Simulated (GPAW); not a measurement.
Computed results, one entry a study.

```
SnBr2 (P-3m1): G0W0 with GPAW, start to end
1.0
     4.32981    0.00000    0.00000
    -2.16490    3.74973    0.00000
     0.00000    0.00000    6.55991
Sn Br
1 2
Direct
  0.00000 0.00000 0.50000
  0.66667 0.33333 0.24500
  0.33333 0.66667 0.75500
# method: DFT, LDA, plane waves, PAW (and 1 further level or step)
# program: GPAW 26.7.0
# settings of one run: cutoff 450 eV, GPAW PAW setups 1.2.1 data release, 3×3×2 k-mesh, nbands 136
# cost: 3 runs, 45 s in all on 4 MPI ranks of Arm Neoverse V2, shared host (the runs of this entry)
# notes: The cell and positions are those that the Materials Project relaxed with its own functionals (PBE, PBE+U or r2SCAN), kept fixed. Limits: no spin-orbit coupling. Bands and cutoff are finite, so the gap is not at the basis limit. The miss can reach some tenths of an eV and take either sign; the mesh is an error of its own. The 3×3×2 mesh is coarse for this cell, which bears on the long-range parts of exchange and screening.
# LDA gap: 1.75 eV, indirect
# G0W0 gap on the mesh: 2.75 eV
# GW settings: 3×3×2 mesh, 126 bands, screening to 65 eV, Godby-Needs plasmon pole
# known limits: not at the basis limit; no spin-orbit coupling; coarse k mesh
```

[Paths, hosts, dates, memory and timing lines, banners, echoed tables and standing remarks are left out of the program output.]

[Logs are printed without paths, hosts, clocks, repeated set-up lines and the standing remarks that a program may print on its own settings, such as how far it seeks lower states.]

[Runs of the session that timed out or met a known fault of the program may be left out.]

[Hosts, paths, dates, database ids (printed as entryN), source tags and the programs' standing remarks are cut or masked in the printed files.]
